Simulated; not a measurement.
**Supercells of liquid ZrO2 at 3073 K (114 atoms): plane waves and support functions**

How do plane waves and support functions scale when liquid ZrO2 at 3073 K (114 atoms) is repeated?

Main program and level: unnamed code; Kohn-Sham DFT, PBE, PAW (set soft_1), plane waves.

**What experiment says.** High-energy synchrotron X-ray diffraction on an aerodynamically levitated, laser-heated ZrO2 drop at 2,600-2,800 °C gave the total correlation function T(r) (“Atomic and electronic structures of an extremely fragile liquid”, 2014, PMC4284809): nearest Zr–O distance 2.1 Å at 3073 K.

## 1. Set-up

The cell holds 114 atoms: 76 O and 38 Zr. Cell: a = 11.827 Å, b = 11.827 Å, c = 11.827 Å, α = 90.0°, β = 90.0°, γ = 90.0°. 114 atoms (76 O, 38 Zr) placed at random at 4.46 g/cm³, melted at 4500 K for 20 ps at fixed volume with the Morse and Coulomb pair potential with partial charges (Pedone, Malavasi, Menziani, Cormack and Segre, J. Phys. Chem. B 110, 11780 (2006)). Snapshot at the end of a hold of 20 ps at 3073 K and zero pressure.

Before any run, some limits are plain. The starting topology of bonds comes from the classical model, and needn't be the one that DFT or experiment would give.

## 2. Plane waves, typed cell on a dense mesh

The typed cell on a k-mesh is the yardstick: it samples like Γ on the cell repeated as often as the mesh has points along each axis. Its own convergence isn't tested.

Input file input.yaml:

```yaml
crystal:
  lattice:
    - [11.82667, 0.0, 0.0]
    - [0.0, 11.82667, 0.0]
    - [0.0, 0.0, 11.82667]
  atoms:
    - { symbol: O, position: [0.65669, 0.71732, 0.31749] }
    - { symbol: O, position: [0.59834, 0.91215, 0.86089] }
    - { symbol: O, position: [0.15424, 0.29118, 0.00966] }
    - { symbol: O, position: [0.34399, 0.56905, 0.07427] }
    - { symbol: O, position: [0.20679, 0.19438, 0.61165] }
    - { symbol: O, position: [0.51607, 0.72699, 0.12406] }
    - { symbol: O, position: [0.72546, 0.31376, 0.85559] }
    - { symbol: O, position: [0.84815, 0.78864, 0.38826] }
    - { symbol: O, position: [0.98525, 0.72237, 0.97838] }
    - { symbol: O, position: [0.77752, 0.51637, 0.58369] }
    - { symbol: O, position: [0.57323, 0.58517, 0.74157] }
    - { symbol: O, position: [0.40218, 0.05889, 0.95573] }
    - { symbol: O, position: [0.63198, 0.08068, 0.01516] }
    - { symbol: O, position: [0.95525, 0.06929, 0.22906] }
    - { symbol: O, position: [0.06429, 0.02432, 0.67324] }
    - { symbol: O, position: [0.63432, 0.92379, 0.21548] }
    - { symbol: O, position: [0.72482, 0.78741, 0.0735] }
    - { symbol: O, position: [0.62054, 0.75571, 0.58615] }
    - { symbol: O, position: [0.4103, 0.29882, 0.05586] }
    - { symbol: O, position: [0.33047, 0.62603, 0.73635] }
    - { symbol: O, position: [0.06654, 0.39847, 0.63803] }
    - { symbol: O, position: [0.48056, 0.85101, 0.69825] }
    - { symbol: O, position: [0.50208, 0.94874, 0.38151] }
    - { symbol: O, position: [0.14209, 0.52996, 0.41576] }
    - { symbol: O, position: [0.97058, 0.27761, 0.21076] }
    - { symbol: O, position: [0.29276, 0.27399, 0.39517] }
    - { symbol: O, position: [0.17281, 0.11906, 0.19319] }
    - { symbol: O, position: [0.14128, 0.05121, 0.97248] }
    - { symbol: O, position: [0.06508, 0.22086, 0.79462] }
    - { symbol: O, position: [0.09536, 0.08144, 0.42125] }
    - { symbol: O, position: [0.55956, 0.43733, 0.22788] }
    - { symbol: O, position: [0.34899, 0.14603, 0.77925] }
    - { symbol: O, position: [0.65476, 0.03937, 0.48292] }
    - { symbol: O, position: [0.3235, 0.96337, 0.53633] }
    - { symbol: O, position: [0.58021, 0.70511, 0.91574] }
    - { symbol: O, position: [0.26646, 0.38508, 0.22269] }
    - { symbol: O, position: [0.25614, 0.46619, 0.8893] }
    - { symbol: O, position: [0.97313, 0.88022, 0.16729] }
    - { symbol: O, position: [0.6965, 0.9475, 0.66787] }
    - { symbol: O, position: [0.52261, 0.27445, 0.39742] }
    - { symbol: O, position: [0.95868, 0.45861, 0.35039] }
    - { symbol: O, position: [0.89088, 0.66447, 0.2446] }
    - { symbol: O, position: [0.44808, 0.14339, 0.23009] }
    - { symbol: O, position: [0.52645, 0.52936, 0.49667] }
    - { symbol: O, position: [0.32339, 0.43922, 0.59154] }
    - { symbol: O, position: [0.46467, 0.08978, 0.60099] }
    - { symbol: O, position: [0.89045, 0.29859, 0.69039] }
    - { symbol: O, position: [0.4263, 0.89489, 0.11446] }
    - { symbol: O, position: [0.9652, 0.62476, 0.51465] }
    - { symbol: O, position: [0.85751, 0.77216, 0.64504] }
    - { symbol: O, position: [0.30807, 0.73536, 0.26594] }
    - { symbol: O, position: [0.58588, 0.28088, 0.61332] }
    - { symbol: O, position: [0.32828, 0.71642, 0.91625] }
    - { symbol: O, position: [0.78359, 0.30927, 0.48027] }
    - { symbol: O, position: [0.7382, 0.18354, 0.31558] }
    - { symbol: O, position: [0.76105, 0.53452, 0.04867] }
    - { symbol: O, position: [0.25309, 0.73496, 0.56982] }
    - { symbol: O, position: [0.91331, 0.2736, 0.96746] }
    - { symbol: O, position: [0.42982, 0.3705, 0.7996] }
    - { symbol: O, position: [0.10569, 0.82881, 0.82109] }
    - { symbol: O, position: [0.82673, 0.09799, 0.7704] }
    - { symbol: O, position: [0.90112, 0.88173, 0.85926] }
    - { symbol: O, position: [0.53152, 0.47454, 0.94628] }
    - { symbol: O, position: [0.08258, 0.49361, 0.09839] }
    - { symbol: O, position: [0.75948, 0.6483, 0.78989] }
    - { symbol: O, position: [0.42668, 0.75344, 0.43825] }
    - { symbol: O, position: [0.02105, 0.29717, 0.4511] }
    - { symbol: O, position: [0.87776, 0.07985, 0.56388] }
    - { symbol: O, position: [0.89175, 0.05147, 0.0124] }
    - { symbol: O, position: [0.08643, 0.80742, 0.37196] }
    - { symbol: O, position: [0.8963, 0.52305, 0.88732] }
    - { symbol: O, position: [0.07302, 0.62802, 0.71016] }
    - { symbol: O, position: [0.27041, 0.99984, 0.31906] }
    - { symbol: O, position: [0.30062, 0.93598, 0.80245] }
    - { symbol: O, position: [0.17617, 0.90247, 0.08888] }
    - { symbol: O, position: [0.59078, 0.1331, 0.79623] }
    - { symbol: Zr, position: [0.81506, 0.83635, 0.22569] }
    - { symbol: Zr, position: [0.46549, 0.00178, 0.79981] }
    [... 30 atom lines left out ...]
    - { symbol: Zr, position: [0.64553, 0.77121, 0.75946] }
    - { symbol: Zr, position: [0.01946, 0.17339, 0.07065] }
    - { symbol: Zr, position: [0.30472, 0.04462, 0.10792] }
    - { symbol: Zr, position: [0.78103, 0.1714, 0.93831] }
    - { symbol: Zr, position: [0.26272, 0.10984, 0.46883] }
    - { symbol: Zr, position: [0.12688, 0.37847, 0.33827] }
kpoints:
  mp_grid: { grid: [2, 2, 2] }
hamiltonian:
  xc: pbe
  pseudopotentials: { kind: paw, paw: { folder: soft_1 } }
scf:
  occupations: { method: fermi_dirac, width: 0.025 }
output:
  forces: true
  stress: true
  populations: true
  dos:
    method: { smearing: { sigma: 0.08 } }
    de: 0.1
    projected: { site_lists: { O: [O], Zr: [Zr] } }
  eigenvalues: true
```

Started as:

```console
$ dft run input.yaml --threads 32 --pin off --max-ram 92160MiB --backend cuda --events-out ev --progress --plain --runs-dir out --max-vram 78GiB
```

Numbers of over 12 decimals in the logs are rounded to 6 here.

Log:

```text
Engine: dft, aarch64-unknown-linux-gnu
Pseudopotentials: kind: paw
Pseudopotential: O, paw, valence charge 6, recommended cutoff 420 eV (normal), soft_1/O.paw
Pseudopotential: Zr, paw, valence charge 12, recommended cutoff 420 eV (normal), soft_1/Zr.paw
[... 5 lines on functional and potentials left out ...]
device memory: the entry about to start is reckoned to put 44.1 GiB on a device that reports 176.6 GiB free (of which the cap on the GPU budget leaves the run 78.0 GiB)
GPU FFT provider: cuFFT
GPU libraries: cuBLAS 13.8.1, cuFFT 12.4.0, cuSOLVER 12.3.2
GPU matrix products: emulated (plane waves: as basis.precision tells), large ones in fixed point in workspaces of 1.00 GiB
Crystal: 114 atoms, lattice volume = 1654.198 Å³
Basis set: ecut = 420 eV, 32423 PW (Γ), exchange–correlation on 160×160×160 points (8 copies of the dense FFT grid, shifted against one another)
Bands: 570, of which v1, the nominal top of the filled ones, is band 456 counted from 1 (455 counted from 0)
Symmetry: 1 space group operations
Space group: P1 (ITA 1), of the structure as read, at distance tolerance 1.2e-4 Å
k-points: 8
[... 5 lines on functional and potentials left out ...]
Initial density: superposition of atomic densities (chi_scale 0.1, normalization cell, long waves kept (reshape's long-wave potential 0.21 eV rms))
Initial wavefunctions: pseudopotential atomic-orbital guess
GPU buffer pool allocated for 512000 grid points (all kernels)
GPU transforms: local potential and band sums: pruned to the plane-wave sphere, on 80×80×80
Functional: x = pbe(κ = 0.804, μ = 0.219515), c = pbe(β = 0.066725)
SCF iter   1: F=—  HF=-202262.737827 eV  |F-HF|=—  |Δ(HF+E_count)|=         —  Δρ=5.23e-2  dr2=5.55e1  ethr=3.10e-3  ⟨swp⟩=5.0  Hψ=16591  notcnv=0  defer=641
preconditioner: auto → Resta (q_TF=auto, 2.471 Å⁻¹)  ε∞=6.0  [insulator: Δε(μ)=1.374 eV  Ē_g=10.055 eV  σ=0.025 eV  W_gap=1.00  n_scr=436 (ndim 8)  ℏωp=22.5 eV  f_vac=0.035  D(μ)=0.00/eV (n_scr^D=0)  ε∞_Penn≈6.0]
SCF iter   2: F=—  HF=-202255.777709 eV  |F-HF|=—  |Δ(HF+E_count)|=    6.96e0  Δρ=3.04e-2  dr2=1.78e1  ethr=3.10e-3  ⟨swp⟩=2.0  Hψ=7138  notcnv=0  defer=846
SCF iter   3: F=—  HF=-202254.610187 eV  |F-HF|=—  |Δ(HF+E_count)|=    1.17e0  Δρ=2.34e-2  dr2=9.25e0  ethr=1.95e-3  ⟨swp⟩=3.1  Hψ=5817  notcnv=0  defer=846
SCF iter   4: F=—  HF=-202253.239432 eV  |F-HF|=—  |Δ(HF+E_count)|=    1.37e0  Δρ=5.72e-3  dr2=7.59e-1  ethr=1.01e-3  ⟨swp⟩=2.4  Hψ=7328  notcnv=0  defer=849
SCF iter   5: F=—  HF=-202253.359191 eV  |F-HF|=—  |Δ(HF+E_count)|=   1.20e-1  Δρ=4.18e-3  dr2=3.03e-1  ethr=8.32e-5  ⟨swp⟩=2.0  Hψ=6206  notcnv=0  defer=849
SCF iter   6: F=—  HF=-202253.398978 eV  |F-HF|=—  |Δ(HF+E_count)|=   3.98e-2  Δρ=1.22e-3  dr2=3.67e-2  ethr=3.32e-5  ⟨swp⟩=2.0  Hψ=6206  notcnv=0  defer=849
SCF iter   7: F=—  HF=-202253.431566 eV  |F-HF|=—  |Δ(HF+E_count)|=   3.26e-2  Δρ=9.85e-4  dr2=1.75e-2  ethr=4.03e-6  ⟨swp⟩=2.0  Hψ=6580  notcnv=0  defer=854
SCF iter   8: F=—  HF=-202253.432291 eV  |F-HF|=—  |Δ(HF+E_count)|=   7.25e-4  Δρ=3.86e-4  dr2=3.13e-3  ethr=1.92e-6  ⟨swp⟩=2.0  Hψ=7101  notcnv=0  defer=854
SCF iter   9: F=—  HF=-202253.437013 eV  |F-HF|=—  |Δ(HF+E_count)|=   4.72e-3  Δρ=1.87e-4  dr2=6.95e-4  ethr=3.44e-7  ⟨swp⟩=2.4  Hψ=5946  notcnv=0  defer=854
SCF iter  10: F=—  HF=-202253.434600 eV  |F-HF|=—  |Δ(HF+E_count)|=   2.41e-3  Δρ=1.15e-4  dr2=2.59e-4  ethr=7.62e-8  ⟨swp⟩=2.1  Hψ=6128  notcnv=0  defer=854
SCF iter  11: F=—  HF=-202253.434801 eV  |F-HF|=—  |Δ(HF+E_count)|=   2.01e-4  Δρ=4.86e-5  dr2=5.02e-5  ethr=2.84e-8  ⟨swp⟩=2.8  Hψ=5661  notcnv=0  defer=854
SCF iter  12: F=—  HF=-202253.436638 eV  |F-HF|=—  |Δ(HF+E_count)|=   1.84e-3  Δρ=2.80e-5  dr2=1.54e-5  ethr=5.51e-9  ⟨swp⟩=2.1  Hψ=7096  notcnv=0  defer=854
SCF iter  13: F=—  HF=-202253.436645 eV  |F-HF|=—  |Δ(HF+E_count)|=   6.89e-6  Δρ=1.25e-5  dr2=3.13e-6  ethr=1.69e-9  ⟨swp⟩=3.0  Hψ=6148  notcnv=0  defer=854
SCF iter  14: F=—  HF=-202253.436646 eV  |F-HF|=—  |Δ(HF+E_count)|=   1.08e-6  Δρ=7.68e-6  dr2=1.23e-6  ethr=3.44e-10  ⟨swp⟩=2.0  Hψ=6127  notcnv=0  defer=854
SCF iter  15: F=—  HF=-202253.436646 eV  |F-HF|=—  |Δ(HF+E_count)|=   7.57e-7  Δρ=4.59e-6  dr2=4.24e-7  ethr=1.35e-10  ⟨swp⟩=2.0  Hψ=6127  notcnv=0  defer=854
SCF iter  16: F=-202253.436647 eV  HF=-202253.436647 eV  |F-HF|=5.41e-8  |Δ(HF+E_count)|=   1.25e-7  Δρ=1.90e-6  dr2=8.71e-8  ethr=1.10e-11  ⟨swp⟩=13.8  Hψ=24494  notcnv=0
SCF 1 converged in 16 iterations: F = -202253.436647 eV  dr2 = 8.71e-8
  greatest PAW one-centre occupation: 0.998 electrons in one spin orbital (limit 2), on the Zr atom at site 107 (counted from 0), in its partial waves of l = 0
SCF converged after 16 iterations
Free energy (F): -202253.436647 eV
Harris-Foulkes:  -202253.436647 eV  (|F-HF|=5.41e-8)
Internal energy: -202253.436647 eV  (E = F + TS)
E sigma→0 (E₀):  -202253.436647 eV
Fermi energy:    9.302872 eV
--- Per-component energies (eV) ---
  E_band       = -6208.492624
  E_kinetic    = 24641.747438
  E_local      = -63917.573809  (includes V_loc(G=0)·N_el)
  E_nonlocal   = 6701.014430
  E_hartree    = 23517.638050
  E_xc         = -11311.356598
  E_vxc        = -13871.791199  (∫ρ·V_xc dr)
  E_paw        = -124930.125192  (= ΣΔE_a)
  E_vpaw       = -6797.203992  (= ΣTr[D̂ρ^β])
  E_aug_tail   = 0.056907  (compensation charges beyond the density's cutoff)
  E_ewald      = -56954.837873
  E_smearing   = -0.000000  (= −TS)
  E_closure    = -0.000000  (closes the sum)
  Σ components = -202253.436647   (vs F -202253.436647, Δ=0.00e0)
--- Forces (eV/Å), atoms counted from 1 ---
[... 114 lines of forces left out ...]
  max |Σ_I F_I| component: 5.85e-5 eV/Å
--- Stress (GPa, compression-positive) ---
      -11.214316      -1.018959       0.673204
       -1.018959     -10.414644       1.135443
        0.673204       1.135443      -7.244771
  P = ⅓ Tr σ = -9.6246 GPa (-96.246 kbar)
--- Band table (eV; the first three rows and the last of 8) ---
--- Löwdin populations: 114 sites ---
  site symbol       q [e]
[... 114 lines, one an atom, left out ...]
  spilling = 0.004547 (of n_electrons = 912.000000)
```

Wall time 4.5 s (1 × NVIDIA GB200 with 32 threads of Arm Neoverse V2, shared host); peak memory 4.2 GiB; 29 s of CPU time.

In the SCF lines HF is the Harris–Foulkes energy and dr2 the Hartree energy of the density residual, in eV; the loop may stop once dr2 is under the threshold and the program's other checks hold. Hψ counts applications of the Hamiltonian.

That memory is the host's; the program planned up to 44.1 GiB on the GPU. Forces of this run were stored rounded, and per-atom blocks of the log weren't kept.

Read from the output:

```yaml
free_energy: -202253.4366 eV
free_energy_per_atom: -1774.1530 eV/atom
scf_cycles: 16
pressure: -9.625 GPa
r_m_s_force_component: 1.422 eV/Å
longest_force: 6.454 eV/Å
fermi_energy: 9.303 eV
spacing_of_highest_filled_and_lowest_empty_level: 1.46 eV
spilling_of_the_projection: 0.004547
```

The r.m.s. force component of 1.4 eV/Å sets the scale for the differences below.

## 3. Plane waves, 114 atoms

The typed cell is solved at Γ alone, the coarsest sampling of the series.

input.yaml, the sections that differ from step 2:

```yaml
kpoints:
  mp_grid: { grid: [1, 1, 1] }
output:
  forces: true
  eigenvalues: true
# crystal, hamiltonian, scf: as in step 2
```

It took 1.5 s on 1 × NVIDIA GB200 with 32 threads; peak memory 1.2 GiB; 4.1 s of CPU time.

That memory is the host's; the program planned up to 5.1 GiB on the GPU.

It converged in 16 SCF cycles; the log is left out.

The energy lies 0.372 meV/atom above the dense-mesh reference.

## 4. Support functions, 114 atoms

The typed cell is solved at Γ alone, now in support functions.

This step: Kohn-Sham DFT, PBE, PAW (set soft_1), localised support functions (medium).

input.yaml, as its differences from that of step 3:

```diff
@@ -14,2 +14,4 @@
   occupations: { method: fermi_dirac, width: 0.025 }
+  eigensolver: { kind: { support_functions: { accuracy: medium } } }
+  max_iter: 150
 output:
```

It took 4 s on 1 × NVIDIA GB200 with 32 threads; peak memory 1.1 GiB; 16 s of CPU time.

That memory is the host's; the program planned up to 5.3 GiB on the GPU.

The program notes that the band table was not solved further than the SCF left it and it switched symmetry off.

It converged in 14 SCF cycles; the log is left out.

The energy lies 2.51 meV/atom below the dense-mesh reference, and 2.9 meV/atom below plane waves of the same size, an offset between the two bases that leaves the sampling error alike.

## 5. Plane waves, 912 atoms

The cell is repeated and solved at Γ in plane waves, whose cost grows towards the cube of the size.

This step: Kohn-Sham DFT, PBE, PAW (set soft_1), plane waves.

input.yaml, the sections that differ from step 4:

```yaml
crystal:
  lattice:
    - [11.82667, 0.0, 0.0]
    - [0.0, 11.82667, 0.0]
    - [0.0, 0.0, 11.82667]
  atoms:
    [... the 114 atom lines of step 2 ...]
  supercell: [2, 2, 2]
scf:
  occupations: { method: fermi_dirac, width: 0.025 }
# kpoints, hamiltonian, output: as in step 4
```

It took 35 s on 1 × NVIDIA GB200 with 32 threads; peak memory 2.7 GiB.

That memory is the host's; the program planned up to 75.4 GiB on the GPU.

The program repeats the typed cell 2×2×2 times, 912 atoms in all; totals in the log are those of the whole repeated cell, and force differences are taken after averaging over the copies of each atom.

It converged in 18 SCF cycles; the log is left out.

This repeat at Γ samples the very k-points of the reference's mesh, so the two must agree.

The energy lies 0 meV/atom below the dense-mesh reference.

## 6. Support functions, 912 atoms

The repeated cell is solved at Γ in support functions.

This step: Kohn-Sham DFT, PBE, PAW (set soft_1), localised support functions (medium).

input.yaml, as its differences from that of step 5:

```diff
@@ -15,2 +15,5 @@
   occupations: { method: fermi_dirac, width: 0.025 }
+  eigensolver: { kind: { support_functions: { accuracy: medium } } }
+  mixing: { beta: 0.2 }
+  max_iter: 150
 output:
```

It took 33 s on 1 × NVIDIA GB200 with 32 threads; peak memory 3.3 GiB.

That memory is the host's; the program planned up to 30.1 GiB on the GPU.

The program repeats the typed cell 2×2×2 times, 912 atoms in all; totals in the log are those of the whole repeated cell, and force differences are taken after averaging over the copies of each atom.

It converged in 24 SCF cycles; the log is left out.

The energy lies 2.95 meV/atom below the dense-mesh reference, and 2.9 meV/atom below plane waves of the same size, an offset between the two bases that leaves the sampling error alike.

## 7. Truncated density matrix, 912 atoms

Cutting the density matrix at a range is meant to remove the step that grows fastest with size; it needs a cell with a gap.

This step: Kohn-Sham DFT, PBE, PAW (set soft_1), localised support functions (medium), truncated density matrix.

input.yaml, the sections that differ from step 6:

```yaml
scf:
  occupations: { method: fermi_dirac, width: 0.025 }
  eigensolver:
    kind:
      support_functions: { accuracy: medium, density_matrix: { truncated: {} } }
    mixed_precision: true
  mixing: { beta: 0.2 }
  max_iter: 150
output:
  forces: true
# crystal, kpoints, hamiltonian: as in step 6
```

The job ended after 26 s (1 × NVIDIA GB200 with 32 threads; peak memory 3.2 GiB; 56 s of CPU time).

That memory is the host's; the program planned up to 30.8 GiB on the GPU.

The program repeats the typed cell 2×2×2 times, 912 atoms in all; totals in the log are those of the whole repeated cell, and force differences are taken after averaging over the copies of each atom.

The program notes that the search for missed states was only partial.

It converged in 22 SCF cycles; the log is left out.

The energy lies 2.94 meV/atom below the dense-mesh reference, and 2.9 meV/atom below plane waves of the same size, an offset between the two bases that leaves the sampling error alike.

## 8. Support functions, 3078 atoms

The repeated cell is solved at Γ in support functions.

This step: Kohn-Sham DFT, PBE, PAW (set soft_1), localised support functions (medium).

input.yaml, the sections that differ from step 7:

```yaml
crystal:
  lattice:
    - [11.82667, 0.0, 0.0]
    - [0.0, 11.82667, 0.0]
    - [0.0, 0.0, 11.82667]
  atoms:
    [... the 114 atom lines of step 2 ...]
  supercell: [3, 3, 3]
scf:
  occupations: { method: fermi_dirac, width: 0.025 }
  eigensolver: { kind: { support_functions: { accuracy: medium } } }
  mixing: { beta: 0.2 }
  max_iter: 150
# kpoints, hamiltonian, output: as in step 7
```

It took 3.8 min on 1 × NVIDIA GB200 with 32 threads; peak memory 8 GiB; 5 min of CPU time.

That memory is the host's; the program planned up to 67.5 GiB on the GPU.

The program repeats the typed cell 3×3×3 times, 3078 atoms in all; totals in the log are those of the whole repeated cell, and force differences are taken after averaging over the copies of each atom.

It converged in 26 SCF cycles; the log is left out.

The energy lies 2.87 meV/atom below the dense-mesh reference.

(Part 1 of 2 ends here.)

[Logs are printed without paths, hosts, clocks, repeated set-up lines and the standing remarks that a program may print on its own settings, such as how far it seeks lower states.]

[Hosts, paths, dates, database ids (printed as entryN), source tags and the programs' standing remarks are cut or masked in the printed files.]
